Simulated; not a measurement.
# SrLiH3 (Pm-3m): a soft mode frozen in

Wanted: the energy along a soft mode of SrLiH3 (Pm-3m) and the structure at the end.

Calculated with an electronic-structure code; DFT PBEsol, scalar-relativistic, plane waves, PAW.

### 1. Starting point

Symmetry: Pm-3m, No. 221, cubic system. The conventional cell has a = 4.592 Å, b = 4.592 Å, c = 4.592 Å, α = 90.00°, β = 90.00°, γ = 90.00°. Nearest to Li lie 12 H at 3.25 Å. Nearest to Sr lie 6 H at 2.30 Å. Nearest to H lie 2 Sr at 2.30 Å. Farther neighbours are not listed.

Coordinates:

```cif
data_structure
_symmetry_space_group_name_H-M 'P 1'
_symmetry_Int_Tables_number 1
_cell_length_a 4.5925
_cell_length_b 4.5925
_cell_length_c 4.5925
_cell_angle_alpha 90.000
_cell_angle_beta 90.000
_cell_angle_gamma 90.000
_cell_volume 96.86
loop_
_atom_site_label
_atom_site_type_symbol
_atom_site_fract_x
_atom_site_fract_y
_atom_site_fract_z
_atom_site_occupancy
Li1 Li 0.00000 0.00000 0.00000 1
Sr2 Sr 0.50000 0.50000 0.50000 1
H3 H 0.00000 0.50000 0.50000 1
H4 H 0.50000 0.00000 0.50000 1
H5 H 0.50000 0.50000 0.00000 1
```

### 2. Phonons on a q mesh

The cell comes from relaxations at this level that are not shown. Stability and thermal properties need the whole zone. Linear response on a 2×2×2 q mesh gives force constants as far as a supercell of that size would, and the tensors from the zone-centre run are typed in so that the long-range dipole term is interpolated apart.

Input file input.yaml:

```yaml
crystal:
  lattice:
    - [4.592489, 0.0, 0.0]
    - [0.0, 4.592489, 0.0]
    - [0.0, 0.0, 4.592489]
  atoms:
    - { symbol: Li, position: [0.0, 0.0, 0.0] }
    - { symbol: Sr, position: [0.5, 0.5, 0.5] }
    - { symbol: H, position: [0.0, 0.5, 0.5] }
    - { symbol: H, position: [0.5, 0.0, 0.5] }
    - { symbol: H, position: [0.5, 0.5, 0.0] }
kpoints:
  mp_grid: { grid: [6, 6, 6] }
hamiltonian:
  xc: pbesol
scf:
  occupations: { method: fixed }
output:
  eigenvalues: true
phonons:
  method: dfpt
  qmesh: [2, 2, 2]
  temperatures: { t_max: 1000, t_step: 50 }
  qpath:
    path:
      - [[0.0, 0.0, 0.0], [0.0, 0.5, 0.0], [0.5, 0.5, 0.0], [0.0, 0.0, 0.0], [0.5, 0.5, 0.5], [0.0, 0.5, 0.0]]
      - [[0.5, 0.5, 0.5], [0.5, 0.5, 0.0]]
    npoints: 10
  non_analytic_term:
    high_frequency_dielectric_tensor: [[3.8406, 0.0, 0.0], [0.0, 3.8406, 0.0], [0.0, 0.0, 3.8406]]
    born_effective_charges:
      - { species: Li, tensor: [[1.4248, 0.0, 0.0], [0.0, 1.4248, 0.0], [0.0, 0.0, 1.4248]] }
      - { species: Sr, tensor: [[1.5954, 0.0, 0.0], [0.0, 1.5954, 0.0], [0.0, 0.0, 1.5954]] }
      - { species: H, tensor: [[-0.9861, 0.0, 0.0], [0.0, -1.017, 0.0], [0.0, 0.0, -1.017]] }
      - { species: H, tensor: [[-1.017, 0.0, 0.0], [0.0, -0.9861, 0.0], [0.0, 0.0, -1.017]] }
      - { species: H, tensor: [[-1.017, 0.0, 0.0], [0.0, -1.017, 0.0], [0.0, 0.0, -0.9861]] }
    source: "zone-centre run at this cell"
```

Run with:

```console
dft run input.yaml --threads 4 --pin off --max-ram 7168MiB --backend cpu --events-out ev --progress --plain --runs-dir out
```

Numbers of over 12 decimals in the logs are rounded to 6 here.

The log of the run:

```text
Engine: dft, x86_64-unknown-linux-gnu
Pseudopotentials: kind: paw
Pseudopotential: Li, paw, valence charge 3, recommended cutoff 420 eV (normal), Li.paw
Pseudopotential: Sr, paw, valence charge 10, recommended cutoff 420 eV (normal), Sr.paw
Pseudopotential: H, paw, valence charge 1, recommended cutoff 420 eV (normal), H.paw
Functional definition: PBEsol
  exchange = pbesol_x
  correlation = pbesol_c
Crystal: 5 atoms, lattice volume = 96.860 Å³
Basis set: ecut = 420 eV, 1863 PW (Γ), exchange–correlation on 64×64×64 points (8 copies of the dense FFT grid, shifted against one another)
Bands: 13, of which v1, the nominal top of the filled ones, is band 8 counted from 1 (7 counted from 0)
Symmetry: 48 space group operations
k-points: 20 of 216
Non-local potential: Li, projectors of the file, l = 0: 3, l = 1: 2, l = 2: 1
Non-local potential: Sr, projectors of the file, l = 0: 3, l = 1: 2, l = 2: 2
Non-local potential: H, projectors of the file, l = 0: 2, l = 1: 1
PAW form: soft (Blöchl's): semilocal exchange-correlation on the pseudo side does not see the compensation charge
PAW frozen core: Sr, regenerated for the run's functional, and the local potential with it (the file was generated under x = pbe(κ = 0.804, μ = 0.219515), c = pbe(β = 0.066725))
PAW one-centre angular grid: Li, 110 points (default); XC on 64 Gauss nodes
PAW one-centre angular grid: Sr, 110 points (default); XC on 64 Gauss nodes
PAW one-centre angular grid: H, 110 points (default); XC on 64 Gauss nodes
Initial density: superposition of atomic densities (neutral atoms: chi_scale 0, normalization atom), corrected by the library's trained network
Initial wavefunctions: pseudopotential atomic-orbital guess
Functional: x = pbesol(κ = 0.804, μ = 0.123457), c = pbesol(β = 0.046)
SCF iter   1: F=—  HF=-3742.325666 eV  |F-HF|=—  |Δ(HF+E_count)|=         —  Δρ=6.22e-3  dr2=3.63e-2  ethr=1.77e-3  ⟨swp⟩=5.3  Hψ=1500  notcnv=0  defer=35
preconditioner: auto → Resta (q_TF=auto, 2.021 Å⁻¹)  ε∞=3.6  [insulator: Δε(μ)=1.554 eV  Ē_g=5.751 eV  n_scr=18 (ndim 8)  ℏωp=9.2 eV  f_vac=0.000  ε∞_Penn≈3.6]
SCF iter   2: F=—  HF=-3742.317500 eV  |F-HF|=—  |Δ(HF+E_count)|=   8.17e-3  Δρ=2.45e-3  dr2=6.57e-3  ethr=2.27e-4  ⟨swp⟩=1.6  Hψ=438  notcnv=0  defer=43
SCF iter   3: F=—  HF=-3742.316037 eV  |F-HF|=—  |Δ(HF+E_count)|=   1.46e-3  Δρ=2.49e-4  dr2=1.19e-4  ethr=4.11e-5  ⟨swp⟩=2.0  Hψ=347  notcnv=0  defer=50
SCF iter   4: F=—  HF=-3742.316090 eV  |F-HF|=—  |Δ(HF+E_count)|=   5.22e-5  Δρ=6.42e-5  dr2=3.24e-6  ethr=7.43e-7  ⟨swp⟩=2.8  Hψ=398  notcnv=0  defer=50
SCF iter   5: F=—  HF=-3742.316087 eV  |F-HF|=—  |Δ(HF+E_count)|=   2.74e-6  Δρ=1.38e-5  dr2=1.78e-7  ethr=2.02e-8  ⟨swp⟩=2.1  Hψ=327  notcnv=0  defer=34
SCF iter   6: F=—  HF=-3742.316090 eV  |F-HF|=—  |Δ(HF+E_count)|=   3.16e-6  Δρ=2.48e-6  dr2=8.90e-9  ethr=1.11e-9  ⟨swp⟩=2.8  Hψ=399  notcnv=0  defer=31
SCF iter   7: F=—  HF=-3742.316090 eV  |F-HF|=—  |Δ(HF+E_count)|=   2.54e-9  Δρ=5.83e-7  dr2=3.99e-10  ethr=5.56e-11  ⟨swp⟩=2.2  Hψ=344  notcnv=0  defer=31
SCF iter   8: F=—  HF=-3742.316090 eV  |F-HF|=—  |Δ(HF+E_count)|=  2.42e-10  Δρ=1.23e-7  dr2=1.14e-11  ethr=2.49e-12  ⟨swp⟩=2.0  Hψ=397  notcnv=0  defer=31
SCF iter   9: F=-3742.316090 eV  HF=-3742.316090 eV  |F-HF|=2.27e-12  |Δ(HF+E_count)|=  4.09e-12  Δρ=1.48e-8  dr2=2.30e-13  ethr=1.00e-12  ⟨swp⟩=12.8  Hψ=1859  notcnv=0
SCF 1 converged in 9 iterations: F = -3742.316090 eV  dr2 = 2.30e-13
  greatest PAW one-centre occupation: 0.999 electrons in one spin orbital (limit 2), on the Li atom at site 0 (counted from 0), in its partial waves of l = 0
NSCF: frozen V_eff on 20 k-points
NSCF: frozen V_eff on 64 k-points
DFPT response loops at q = (0, 0, 0) (fractional): preconditioner auto → none (the input reference at scf.mixing.eps_inf says where Resta's filter doesn't serve); β = 0.50; Broyden in place of MSR1
NSCF: frozen V_eff on 128 k-points
DFPT response loops at q = (0, 0, -0.5) (fractional): preconditioner auto → Resta (q_TF=auto, 2.021 Å⁻¹)  ε∞=6.0 (no band partly filled); β = 1.00, the filter's whole step (`scf.mixing.beta` (0.50) is not read by the response loops at its default; to damp them type it under 1.00, their step now; it binds the ground state too); Broyden in place of MSR1
NSCF: frozen V_eff on 128 k-points
DFPT response loops at q = (0, -0.5, -0.5) (fractional): mixed as the last ones told, above
NSCF: frozen V_eff on 128 k-points
DFPT response loops at q = (-0.5, -0.5, -0.5) (fractional): mixed as the last ones told, above
SCF converged after 9 iterations
Free energy (F): -3742.316090 eV
Harris-Foulkes:  -3742.316090 eV  (|F-HF|=2.27e-12)
Internal energy: -3742.316090 eV  (E = F + TS)
E sigma→0 (E₀):  -3742.316090 eV
Fermi energy:    0.728934 eV
--- Per-component energies (eV) ---
  E_band       = -243.608430
  E_kinetic    = 305.123314
  E_local      = -1029.271221  (includes V_loc(G=0)·N_el)
  E_nonlocal   = 174.396522
  E_hartree    = 284.475568
  E_xc         = -207.231194
  E_vxc        = -207.706138  (∫ρ·V_xc dr)
  E_paw        = -2665.373116  (= ΣΔE_a)
  E_vpaw       = -55.098702  (= ΣTr[D̂ρ^β])
  E_aug_tail   = -0.003344  (compensation charges beyond the density's cutoff)
  E_ewald      = -604.566967
  E_core_change = 0.134347  (= ΣΔE_core)
  E_smearing   = -0.000000  (= −TS)
  E_closure    = 0.000000  (closes the sum)
  Σ components = -3742.316090   (vs F -3742.316090, Δ=0.00e0)
--- Band table (eV; the first three rows and the last of 20) ---
  k-point 0: bands = [... 4 lower, -14.1345, -2.5208, -0.2760, -0.2760, 5.8719, 5.8719, 5.8719, 6.0188, ... 1 higher]
  k-point 1: bands = [... 4 lower, -14.1330, -2.3349, -0.2409, -0.2081, 4.9764, 5.6973, 5.6973, 6.7627, ... 1 higher]
  k-point 2: bands = [... 4 lower, -14.1302, -1.9098, -0.1685, -0.1486, 4.5404, 5.3997, 5.3997, 6.9868, ... 1 higher]
  k-point 19: bands = [... 4 lower, -14.2440, 0.7289, 0.7289, 0.7289, 2.9947, 2.9947, 2.9947, 5.1763, ... 1 higher]
--- Phonons (Γ-DFPT): 4 representative perturbations + reference (Σ response iterations 12) ---
  ASR residual: 3.960e-5 → 0.000e0 eV/Å²; symmetrization residual: 2.055e-7 eV/Å²
  ASR residual per site (eV/Å²): 9.90e-6 3.96e-5 3.34e-6 3.34e-6 3.34e-6
  Γ frequencies (cm⁻¹): -421.08 -421.08 -421.08 -418.92 -418.92 -418.92 0.00 0.00 0.00 241.57 241.57 241.57 1287.02 1287.02 1287.02
--- Phonons (arbitrary-q DFPT): 4 irreducible q on the 2×2×2 mesh ---
  q = [0.0000, 0.0000, 0.0000] (star 1, of the zone-centre solve; hermiticity 6.05e-8, symmetrization 5.50e-13): -421.08 -421.08 -421.08 -418.92 -418.92 -418.92 -0.00 -0.00 -0.00 241.57 241.57 241.57 1287.02 1287.02 1287.02
  q = [0.0000, 0.0000, -0.5000] (star 3, 9 solved perturbations in 504 linear systems a pass and spin channel, the states on 64 of 216 k-point pairs; hermiticity 1.19e-7, symmetrization 6.06e-8): -396.89 -396.89 -346.91 -346.91 -294.89 71.29 71.29 115.63 161.88 174.47 174.47 452.51 1286.28 1286.28 1362.50
  q = [0.0000, -0.5000, -0.5000] (star 3, 9 solved perturbations in 504 linear systems a pass and spin channel, the states on 64 of 216 k-point pairs; hermiticity 1.03e-7, symmetrization 5.21e-8): -553.34 -361.56 -361.56 -282.08 -282.08 -136.36 64.16 123.97 123.97 378.54 378.54 488.25 1285.64 1306.47 1375.62
  q = [-0.5000, -0.5000, -0.5000] (star 1, 4 solved perturbations in 184 linear systems a pass and spin channel, the states on 64 of 216 k-point pairs; hermiticity 6.54e-8, symmetrization 3.63e-8): -559.58 -559.58 -559.58 -280.42 -280.42 -280.42 149.24 149.24 149.24 522.60 522.60 522.60 1305.35 1305.35 1388.41
  sum rule: each row above includes the acoustic sum rule's correction from the zone centre's row sums; it moved no ω² by more than (0.95 cm⁻¹)²
  mesh force constants: q→R imaginary residual 6.74e-18; ASR residual 3.960e-5 → 0.000e0 eV/Å²; symmetrization residual 1.155e-14 eV/Å²
  interpolated dispersion: 63 rows × 15 modes
  density of states and harmonic sums: on the 14×14×14 q-mesh, interpolated from the force constants of a 2×2×2 supercell (with the dipole–dipole term of supplied tensors)
  largest difference from the sums on the solved wave vectors: F 7.02e-2 eV, S 1.08e-4 and C_V 3.63e-5 eV/K
  zero-point energy: 0.336933 eV/cell   skipped modes (ω ≤ 0): 669, of them read as no rigid motion or as one in doubt: 666 (5.569e0 modes/cell left out, lowest -559.58 cm⁻¹)   left out of the sums: 3.71e-1 of the cell's modes: C_V's classical limit lies that fraction below 3 k_B per atom; for a crystal, a wire or a layer, F and S can be off by more, and a phonons.interpolated_qmesh denser along its periods is the remedy for the sampling
```

The job ended after 48 s (4 threads of AMD EPYC 9R45, shared host; peak memory 0.61 GiB; 58 s of CPU time).

Numbers from this step:

| Item | Value |
| --- | --- |
| gap on the k-mesh | 1.664 eV |
| volume per atom | 19.37 Å³ |
| sum-rule residual before enforcement | 3.96e-5 eV/Å² |
| lowest frequency on the path | -559.6 cm⁻¹ |
| point group | m-3m |
| highest frequency on the path or at a solved wavevector | 1388 cm⁻¹ |
| highest optical mode at the zone centre (no LO-TO term) | 1287 cm⁻¹ |
| lowest optical zone-centre mode | -421.1 cm⁻¹ |
| lowest mode on the q mesh (acoustic modes at Γ apart) | -559.6 cm⁻¹ |

Frequencies (cm⁻¹) solved at each irreducible wavevector; negative means imaginary. Frequencies by wavevector, by row:

```tsv
q in reciprocal lattice units	star	mode 1	mode 2	mode 3	mode 4	mode 13	mode 14	mode 15
0 0 0	1	-421.1	-421.1	-421.1	-418.9	1287	1287	1287
0 0 -0.5	3	-396.9	-396.9	-346.9	-346.9	1286	1286	1362
0 -0.5 -0.5	3	-553.3	-361.6	-361.6	-282.1	1286	1306	1376
-0.5 -0.5 -0.5	1	-559.6	-559.6	-559.6	-280.4	1305	1305	1388
```

Interpolated from a 2×2×2 q mesh, with the LO-TO term (at Γ the limit along the path; where Γ stands inside the path, tables give the limit on arrival). Phonon branches along the path, in cm⁻¹:

```tsv
point	branch 1	branch 2	branch 3	branch 4	branch 12	branch 13	branch 14	branch 15
Γ	-421	-421	-421	-419	411	1287	1287	1341
halfway	-410	-410	-383	-383	432	1287	1287	1352
X	-397	-397	-347	-347	452	1286	1286	1362
halfway	-486	-369	-344	-330	484	1286	1299	1366
M	-553	-362	-362	-282	488	1286	1306	1376
halfway	-463	-388	-372	-361	461	1286	1297	1356
Γ	-421	-421	-421	-419	411	1287	1287	1341
halfway	-464	-455	-455	-294	482	1296	1296	1360
R	-560	-560	-560	-280	523	1305	1305	1388
halfway	-488	-483	-452	-298	505	1296	1300	1371
X	-397	-397	-347	-347	452	1286	1286	1362
jump to R	-560	-560	-560	-280	523	1305	1305	1388
halfway	-556	-485	-485	-287	508	1297	1306	1380
M	-553	-362	-362	-282	488	1286	1306	1376
```

Symmetry leaves 4 wavevectors to solve. The lowest mode among them, the acoustic zeros apart, lies at q = (-0.5, -0.5, -0.5) and is imaginary, 559.6i cm⁻¹, so the energy falls along it.

### 3. The mode frozen in, largest atomic shift 0 Å

The mode followed lies at q = (-0.5, -0.5, -0.5) with frequency 559.6i cm⁻¹ and is 3-fold degenerate, the softest among the wavevectors solved. At small amplitude the distorted cell has space group no. 167 by a symmetry search on the positions. The undistorted cell that holds it gives the zero of energy on the same k mesh.

System of this step: SrLiH3. The structure is cubic, space group Pm-3m (No. 221). The conventional cell has a = 4.592 Å, b = 4.592 Å, c = 4.592 Å, α = 90.00°, β = 90.00°, γ = 90.00°. Nearest to Li lie 12 H at 3.25 Å. Nearest to Sr lie 6 H at 2.30 Å. Nearest to H lie 2 Sr at 2.30 Å. Farther neighbours are not listed.

Input file input.yaml:

```yaml
crystal:
  lattice:
    - [4.592489, 4.592489, 0.0]
    - [4.592489, 0.0, 4.592489]
    - [4.592489, 0.0, -4.592489]
  atoms:
    - { symbol: Li, position: [0.0, 0.0, 0.0] }
    - { symbol: Li, position: [0.0, 0.5, 0.5] }
    - { symbol: Sr, position: [0.5, 0.25, 0.75] }
    - { symbol: Sr, position: [0.5, 0.75, 0.25] }
    - { symbol: H, position: [0.5, 0.0, 0.5] }
    - { symbol: H, position: [0.5, 0.5, 1.0] }
    - { symbol: H, position: [0.0, 0.5, 0.0] }
    - { symbol: H, position: [0.0, 0.0, 0.5] }
    - { symbol: H, position: [0.5, 0.0, 0.0] }
    - { symbol: H, position: [0.5, 0.5, 0.5] }
kpoints:
  mp_grid: { grid: [6, 6, 6] }
hamiltonian:
  xc: pbesol
scf:
  occupations: { method: gaussian, width: 0.02 }
output:
  forces: true
  stress: true
  eigenvalues: true
```

The log of the run:

```text
[...]
Crystal: 10 atoms, lattice volume = 193.720 Å³
Basis set: ecut = 420 eV, 3767 PW (Γ), exchange–correlation on 90×90×90 points (8 copies of the dense FFT grid, shifted against one another)
Bands: 26, of which v1, the nominal top of the filled ones, is band 16 counted from 1 (15 counted from 0)
Symmetry: 96 space group operations
[...]
k-points: 16 of 216
[...]
k-point 0: bands = [... 12 lower, -0.2760, 0.7289, 0.7289, 0.7289, 2.9947, 2.9947, 2.9947, 5.1762, ... 5 higher]
  k-point 1: bands = [... 12 lower, -0.2310, 0.3455, 0.6215, 0.6215, 3.0817, 3.1954, 3.1954, 5.0146, ... 5 higher]
  k-point 2: bands = [... 12 lower, -0.0976, -0.0976, 0.3779, 0.3779, 3.2761, 3.7288, 3.7288, 4.2060, ... 5 higher]
  k-point 15: bands = [... 12 lower, -0.1049, -0.0368, 0.1212, 0.1679, 2.8231, 3.8128, 5.4270, 5.5739, ... 5 higher]
[key lines of the parts left out:]
SCF converged after 6 iterations
Free energy (F): -7484.632182 eV
Fermi energy:    1.560810 eV
P = ⅓ Tr σ = -0.0046 GPa (-0.046 kbar)
```

It took 1.5 s on 4 threads; peak memory 0.52 GiB.

This step gave:

```
pressure                         : -0.004585 GPa
energy from the undistorted cell : 0 meV/atom
```

At this level the gap is 1.66 eV on the k-mesh of the self-consistent run, which can miss the band edges.

### 4. The mode frozen in, largest atomic shift 0.6 Å

The atoms are moved along the unstable eigenvector, the largest shift by 0.6 Å, with the cell fixed.

input.yaml, the sections that differ from step 3:

```yaml
crystal:
  lattice:
    - [4.592489, 4.592489, 0.0]
    - [4.592489, 0.0, 4.592489]
    - [4.592489, 0.0, -4.592489]
  atoms:
    - { symbol: Li, position: [0.0, 0.0, 0.0] }
    - { symbol: Li, position: [0.0, 0.5, 0.5] }
    - { symbol: Sr, position: [0.5, 0.25, 0.75] }
    - { symbol: Sr, position: [0.5, 0.75, 0.25] }
    - { symbol: H, position: [0.5923821633, -0.0923821633, 0.5] }
    - { symbol: H, position: [0.4076178367, 0.5923821633, 1.0] }
    - { symbol: H, position: [0.0, 0.4076178367, 0.0] }
    - { symbol: H, position: [0.0, 0.0923821633, 0.5] }
    - { symbol: H, position: [0.5923821633, 0.0, 0.0] }
    - { symbol: H, position: [0.4076178367, 0.5, 0.5] }
# kpoints, hamiltonian, scf, output: as in step 3
```

The log of the run:

```text
[...]
Crystal: 10 atoms, lattice volume = 193.720 Å³
Basis set: ecut = 420 eV, 3767 PW (Γ), exchange–correlation on 90×90×90 points (8 copies of the dense FFT grid, shifted against one another)
Bands: 26, of which v1, the nominal top of the filled ones, is band 16 counted from 1 (15 counted from 0)
Symmetry: 12 space group operations
[...]
k-points: 32 of 216
[...]
k-point 0: bands = [... 12 lower, -0.4756, 0.5675, 0.5675, 0.6948, 3.0274, 3.3035, 3.3035, 5.2224, ... 5 higher]
  k-point 1: bands = [... 12 lower, -0.4235, 0.2864, 0.4650, 0.4650, 3.2316, 3.4775, 3.4775, 5.3560, ... 5 higher]
  k-point 2: bands = [... 12 lower, -0.2735, -0.2735, 0.2247, 0.2247, 3.5543, 3.9418, 3.9418, 4.5460, ... 5 higher]
  k-point 31: bands = [... 12 lower, -0.3285, -0.3285, 0.1056, 0.1056, 3.6521, 3.6521, 4.7072, 4.7072, ... 5 higher]
[key lines of the parts left out:]
SCF converged after 6 iterations
Free energy (F): -7485.657165 eV
Fermi energy:    1.751719 eV
P = ⅓ Tr σ = -1.8457 GPa (-18.457 kbar)
```

The job ended after 2.1 s (4 threads; peak memory 0.59 GiB; 4.3 s of CPU time).

This step gave:

```
pressure                         : -1.846 GPa
gap on the k-mesh                : 2.114 eV
energy from the undistorted cell : -102.5 meV/atom
```

The energy, extrapolated to zero smearing, is -102.50 meV/atom against the undistorted cell.

The run ends at a pressure of -1.85 GPa, with forces up to 0.46 eV/Å.

### 5. Energy along the mode, all amplitudes (two of the runs are shown above)

An imaginary frequency means negative curvature, so the energy should fall and then rise again as anharmonic terms take over.

This step gave:

| Item | Value |
| --- | --- |
| depth at the lowest point sampled | 102.5 meV/atom |
| largest atomic shift at that point | 0.6 Å |

Energy from the parent against largest atomic shift:

```tsv
largest atomic shift (Å)	energy from the parent (meV/atom)
0.000	0
0.040	-0.557
0.080	-2.22
0.140	-6.75
0.220	-16.4
0.320	-33.6
0.450	-62.9
0.600	-102
```

Displacement at unit largest shift by atom:

```tsv
atom	x (Å)	y (Å)	z (Å)	size
Li1	0.000	0.000	0.000	0.000
Li2	0.000	0.000	0.000	0.000
Sr3	0.000	0.000	0.000	0.000
Sr4	0.000	0.000	0.000	0.000
H5	0.000	0.707	-0.707	1.000
H6	0.000	-0.707	0.707	1.000
H7	-0.707	0.000	-0.707	1.000
H8	0.707	0.000	0.707	1.000
H9	0.707	0.707	0.000	1.000
H10	-0.707	-0.707	0.000	1.000
```

The lowest of the steps tried is the last one, at 0.6 Å, 102 meV/atom below the parent; the bottom of the well need not coincide with a step.

(Continued in part 2 of 3.)

[Logs are printed without paths, hosts, clocks, repeated set-up lines and the standing remarks that a program may print on its own settings, such as how far it seeks lower states.]

[Hosts, paths, dates, database ids (printed as entryN), source tags and the programs' standing remarks are cut or masked in the printed files.]
